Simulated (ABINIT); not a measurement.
# Beyond one shot: BAs (F-43m), part 3 of 3

Aim: iterate the self-energy on BAs (F-43m) and follow the gap from cycle to cycle.

ABINIT 10.8.3; LDA and many-body steps on it, plane waves. Known limits of the many-body steps: not at the basis limit; no spin-orbit coupling; coarse k mesh.

So far. Step 11 (QSGW, cycle 3): Against the cycle before, the gap moves by +0.004 eV.

## (14) QSGW, cycle 4

This step: QSGW on LDA, plane waves, norm-conserving pseudopotentials.

run.abi reads:

```
acell 3*1.0 Angstrom
rprim 
  -0.000000000000 2.388500000000 2.388500000000
  2.388500000000 -0.000000000000 2.388500000000
  2.388500000000 2.388500000000 -0.000000000000
ntypat 2
znucl 5 33
natom 2
typat 1 2
xred 
  0.000000000000 0.000000000000 0.000000000000
  0.250000000000 0.250000000000 0.250000000000
pp_dirpath "pseudos"
pseudos "B.upf, As.upf"
ecut 44
ngkpt 4 4 4
nshiftk 1
shiftk 0 0 0
kptopt 1
chksymbreak 0
istwfk *1
occopt 1
irdwfk 1
optdriver 4
nband 33
gwcalctyp 28
ecutsigx 44
symsigma 0
nkptgw 8
kptgw 
  0.0000000000 0.0000000000 0.0000000000
  0.2500000000 0.0000000000 0.0000000000
  0.5000000000 0.0000000000 0.0000000000
  0.2500000000 0.2500000000 0.0000000000
  0.5000000000 0.2500000000 0.0000000000
  -0.2500000000 0.2500000000 0.0000000000
  0.5000000000 0.5000000000 0.0000000000
  -0.2500000000 0.5000000000 0.2500000000
bdgw 
  11 23
  11 23
  11 23
  11 23
  11 23
  11 23
  11 23
  11 23
ecuteps 4
irdscr 1
ppmodel 1
irdqps 1
rhoqpmix 0.3
indata_prefix "in"
outdata_prefix "out"
tmpdata_prefix "tmp"
```

Run with:

```console
> OMP_NUM_THREADS=1 mpirun -n 4 abinit run.abi > log
```

Numbers of over 12 decimals in the logs are rounded to 6 here.

The program printed:

```text
.Version 10.8.3 of ABINIT. v10.8.2 released Aug 2026.

 Symmetries : space group F-4 3 m (#216); Bravais cF (face-center cubic)
[... echo of the input left out ...]
== DATASET  1 ==================================================================
-   mpi_nproc: 4, omp_nthreads: 1 (-1 if OMP is not activated)

--- !DatasetInfo
iteration_state: {dtset: 1, }
dimensions: {natom: 2, nkpt: 8, mband: 33, nsppol: 1, nspinor: 1, nspden: 1, mpw: 2637, }
cutoff_energies: {ecut:  44.0, pawecutdg:  -1.0, }
[...]
.  kptgw no:  3; Maximum DeltaE = (  -0.001   0.005) for band index:  8
[...]
.  kptgw no:  7; Maximum DeltaE = (  -0.003  -0.001) for band index: 12
.  kptgw no:  8; Maximum DeltaE = (  -0.007  -0.000) for band index: 12

== END DATASET(S) ==============================================================
================================================================================

 -outvars: echo values of variables after computation  --------
           etotal      0.0000000000E+00
            nband          33
             nkpt           8
          spgroup         216
 [... the other variables as echoed above ...]

 Calculation completed.
```

Wall time 40 s (4 MPI ranks of Intel Xeon Platinum 8488C (Sapphire Rapids), shared host); peak memory 0.96 GiB; 2.7 min of CPU time.

Numbers from this step:

```yaml
quasiparticle_gap_on_the_mesh: 1.951 eV
gap_of_the_density_functional_on_the_mesh: 1.346 eV
k_of_the_valence_top: 0, 0, 0
k_of_the_conduction_bottom: 0.5, 0.5, 0
least_direct_quasiparticle_gap_on_the_computed_points: 4.356 eV
```

Against the cycle before, the gap moves by −0.007 eV.

## (15) Screening, 4×4×4 mesh, 33 bands, screening to 108.8 eV

This step: RPA screening on LDA, plane waves, norm-conserving pseudopotentials.

run.abi reads:

```
acell 3*1.0 Angstrom
rprim 
  -0.000000000000 2.388500000000 2.388500000000
  2.388500000000 -0.000000000000 2.388500000000
  2.388500000000 2.388500000000 -0.000000000000
ntypat 2
znucl 5 33
natom 2
typat 1 2
xred 
  0.000000000000 0.000000000000 0.000000000000
  0.250000000000 0.250000000000 0.250000000000
pp_dirpath "pseudos"
pseudos "B.upf, As.upf"
ecut 44
ngkpt 4 4 4
nshiftk 1
shiftk 0 0 0
kptopt 1
chksymbreak 0
istwfk *1
occopt 1
irdwfk 1
optdriver 3
nband 33
ecuteps 4
inclvkb 2
awtr 1
symchi 1
gwcalctyp 28
mbpt_sciss 1.097 eV
nqptdm 1
qptdm 
  0 0 0
indata_prefix "in"
outdata_prefix "out"
tmpdata_prefix "tmp"
```

The program printed:

```text
.Version 10.8.3 of ABINIT. v10.8.2 released Aug 2026.

 Symmetries : space group F-4 3 m (#216); Bravais cF (face-center cubic)
[... echo of the input left out ...]
== DATASET  1 ==================================================================
-   mpi_nproc: 4, omp_nthreads: 1 (-1 if OMP is not activated)

--- !DatasetInfo
iteration_state: {dtset: 1, }
dimensions: {natom: 2, nkpt: 8, mband: 33, nsppol: 1, nspinor: 1, nspden: 1, mpw: 2637, }
cutoff_energies: {ecut:  44.0, pawecutdg:  -1.0, }
[...]
[... chi0 elements left out ...]
 For q-point:  0.000010 0.000020 0.000030
  dielectric constant =  11.8962
  dielectric constant without local fields =  12.8820

  Average fulfillment of the sum rule on Im[epsilon] for q-point    1 :     22.14  [%]
[... wings left out ...]
== END DATASET(S) ==============================================================
================================================================================

 -outvars: echo values of variables after computation  --------
           etotal      0.0000000000E+00
            nband          33
             nkpt           8
          spgroup         216
 [... the other variables as echoed above ...]

 Calculation completed.
```

It took 2.5 s on 4 MPI ranks; peak memory 0.12 GiB; 9.1 s of CPU time.

Numbers from this step:

| Item | Value |
| --- | --- |
| ε∞ with local fields, on this mesh, along the program's q direction | 11.90 |
| the same without local fields | 12.88 |
| plasma frequency | 36.27 eV |
| plane waves in the screening matrix | 65 |

This screening uses the functional's bands under a rigid shift, the mean opening of the cycle before.

## (16) Screening, 4×4×4 mesh, 33 bands, screening to 108.8 eV

This step: RPA screening on LDA from quasiparticle energies and orbitals, plane waves, norm-conserving pseudopotentials.

run.abi: that of step 15 with these lines changed.

```diff
@@ -29,7 +29,13 @@
 symchi 1
+irdqps 1
 gwcalctyp 28
-mbpt_sciss 1.097 eV
-nqptdm 1
+nqptdm 7
 qptdm 
-  0 0 0
+  0.2500000000 0.0000000000 0.0000000000
+  0.5000000000 0.0000000000 0.0000000000
+  0.2500000000 0.2500000000 0.0000000000
+  0.5000000000 0.2500000000 0.0000000000
+  -0.2500000000 0.2500000000 0.0000000000
+  0.5000000000 0.5000000000 0.0000000000
+  -0.2500000000 0.5000000000 0.2500000000
 indata_prefix "in"
```

mrgscr.stdin reads:

```
2
merged
q0_SCR
out_SCR
1
```

Run with:

```console
> OMP_NUM_THREADS=1 mpirun -n 4 abinit run.abi > log; mrgscr < mrgscr.stdin
```

The program printed:

```text
.Version 10.8.3 of ABINIT. v10.8.2 released Aug 2026.

 Symmetries : space group F-4 3 m (#216); Bravais cF (face-center cubic)
[... echo of the input left out ...]
== DATASET  1 ==================================================================
-   mpi_nproc: 4, omp_nthreads: 1 (-1 if OMP is not activated)

--- !DatasetInfo
iteration_state: {dtset: 1, }
dimensions: {natom: 2, nkpt: 8, mband: 33, nsppol: 1, nspinor: 1, nspden: 1, mpw: 2637, }
cutoff_energies: {ecut:  44.0, pawecutdg:  -1.0, }
[...]
q-point number  1        q = ( 0.250000, 0.000000, 0.000000) [r.l.u.]
--------------------------------------------------------------------------------
[... chi0 elements left out ...]
  Average fulfillment of the sum rule on Im[epsilon] for q-point    2 :     35.05  [%]

--------------------------------------------------------------------------------
  q-point number  2        q = ( 0.500000, 0.000000, 0.000000) [r.l.u.]
--------------------------------------------------------------------------------
[... chi0 elements left out ...]
  Average fulfillment of the sum rule on Im[epsilon] for q-point    3 :     30.34  [%]

 [... 5 further q-points ...]
```

Elapsed: 3.8 s, on 4 MPI ranks; peak memory 0.45 GiB; 15 s of CPU time.

Numbers from this step:

- plasma frequency: 36.27 eV
- plane waves in the screening matrix: 65

This screening reads the quasiparticle levels of the cycle before.

## (17) QSGW, cycle 5

This step: QSGW on LDA, plane waves, norm-conserving pseudopotentials.

run.abi: that of step 16 with these lines changed.

```diff
@@ -23,12 +23,10 @@
 irdwfk 1
-optdriver 3
+optdriver 4
 nband 33
-ecuteps 4
-inclvkb 2
-awtr 1
-symchi 1
-irdqps 1
 gwcalctyp 28
-nqptdm 7
-qptdm 
+ecutsigx 44
+symsigma 0
+nkptgw 8
+kptgw 
+  0.0000000000 0.0000000000 0.0000000000
   0.2500000000 0.0000000000 0.0000000000
@@ -40,2 +38,16 @@
   -0.2500000000 0.5000000000 0.2500000000
+bdgw 
+  11 23
+  11 23
+  11 23
+  11 23
+  11 23
+  11 23
+  11 23
+  11 23
+ecuteps 4
+irdscr 1
+ppmodel 1
+irdqps 1
+rhoqpmix 0.3
 indata_prefix "in"
```

Run with:

```console
> OMP_NUM_THREADS=1 mpirun -n 4 abinit run.abi > log
```

The program printed:

```text
.Version 10.8.3 of ABINIT. v10.8.2 released Aug 2026.

 Symmetries : space group F-4 3 m (#216); Bravais cF (face-center cubic)
[... echo of the input left out ...]
== DATASET  1 ==================================================================
-   mpi_nproc: 4, omp_nthreads: 1 (-1 if OMP is not activated)

--- !DatasetInfo
iteration_state: {dtset: 1, }
dimensions: {natom: 2, nkpt: 8, mband: 33, nsppol: 1, nspinor: 1, nspden: 1, mpw: 2637, }
cutoff_energies: {ecut:  44.0, pawecutdg:  -1.0, }
[...]
.  kptgw no:  3; Maximum DeltaE = (  -0.014   0.003) for band index: 11
[...]
.  kptgw no:  7; Maximum DeltaE = (  -0.000   0.000) for band index: 12
.  kptgw no:  8; Maximum DeltaE = (  -0.008   0.012) for band index: 11

== END DATASET(S) ==============================================================
================================================================================

 -outvars: echo values of variables after computation  --------
           etotal      0.0000000000E+00
            nband          33
             nkpt           8
          spgroup         216
 [... the other variables as echoed above ...]

 Calculation completed.
```

It took 42 s on 4 MPI ranks; peak memory 0.96 GiB.

Numbers from this step:

```
quasiparticle gap on the mesh                         : 1.954 eV
gap of the density functional on the mesh             : 1.346 eV
k of the valence top                                  : 0, 0, 0
k of the conduction bottom                            : 0.5, 0.5, 0
least direct quasiparticle gap on the computed points : 4.355 eV
```

Against the cycle before, the gap moves by +0.003 eV.

## (18) Side by side

Times are wall times on 4 MPI ranks of Intel Xeon Platinum 8488C (Sapphire Rapids), shared host, good to a factor of about two. A run's time includes the screening step that it read.

```tsv
run	mesh	bands	screening cutoff (eV)	DFT gap (eV)	gap on the mesh (eV)	direct (eV)	ε∞ used	time
G0W0	4×4×4	33	108.8	1.346	1.846	4.137	14.18	6.9 s
QSGW, cycle 1	4×4×4	33	108.8	1.346	1.935	4.350	14.18	44 s
QSGW, cycle 2	4×4×4	33	108.8	1.346	1.954	4.382	11.98	47 s
QSGW, cycle 3	4×4×4	33	108.8	1.346	1.958	4.370	11.93	47 s
QSGW, cycle 4	4×4×4	33	108.8	1.346	1.951	4.356	11.90	46 s
QSGW, cycle 5	4×4×4	33	108.8	1.346	1.954	4.355	11.90	48 s
```

## (19) Outcome

```
G0W0          : 1.846 eV
QSGW, cycle 1 : 1.935 eV
QSGW, cycle 2 : 1.954 eV
QSGW, cycle 3 : 1.958 eV
QSGW, cycle 4 : 1.951 eV
QSGW, cycle 5 : 1.954 eV
known limits  : not at the basis limit; no spin-orbit coupling; coarse k mesh
```

In words: Only the bands that the input lists are updated; the others, empty or deep, keep the functional's energies or take a rigid shift. QSGW ends at 1.95 eV, +0.11 eV from G0W0, after 5 cycles that took 3.8 min beside the first screening; the last moved the gap by 0.003 eV. Against experiment, by QSGW, cycle 5: the gap of 1.95 eV lies +0.13 eV from the measured 1.82 eV (indirect, 300 K, 2019); the direct gap of 4.36 eV lies +0.24 eV from the measured 4.12 eV (direct, 300 K, 2019); the gap of 1.95 eV lies −0.07 eV from the measured 2.02 eV (indirect, 300 K, 2019). An exciton line or allowed optical edge lies below the quasiparticle gap by the binding energy; a forbidden edge can push the onset above it. These are gaps on the mesh, at modest bands and cutoff. The calculation has static nuclei and no excitons; a measured gap holds zero-point and thermal motion, which mostly lowers it. Bands and cutoff are finite, so the gap is not at the basis limit. The miss can reach some tenths of an eV and take either sign; the mesh is an error of its own. A denser mesh or path gives a starting gap of 1.15 eV: the GW mesh misses a band edge, so its gaps are not the fundamental one. The 4×4×4 mesh is coarse for this cell, which bears on the long-range parts of exchange and screening. In the updated screening the q = 0 part is built from Kohn-Sham bands under a rigid shift, the other q from the quasiparticle levels. The many-body steps are scalar-relativistic: spin-orbit coupling is not in them.

[Paths, hosts, dates, memory and timing lines, banners, echoed tables and standing remarks are left out of the program output.]

[Logs are printed without paths, hosts, clocks, repeated set-up lines and the standing remarks that a program may print on its own settings, such as how far it seeks lower states.]

[Runs of the session that timed out or met a known fault of the program may be left out.]

[Hosts, paths, dates, database ids (printed as entryN), source tags and the programs' standing remarks are cut or masked in the printed files.]

[G0W0 gaps are taken among the corrected bands and points alone; a level outside them can change the order at an edge.]

[Where the unnamed code stands beside ABINIT at settings called matched, ABINIT's density can come from a denser mesh and the files from another edition; pairs whose starting gaps differed by over 0.03 eV were left out, so agreement reads better than it is.]
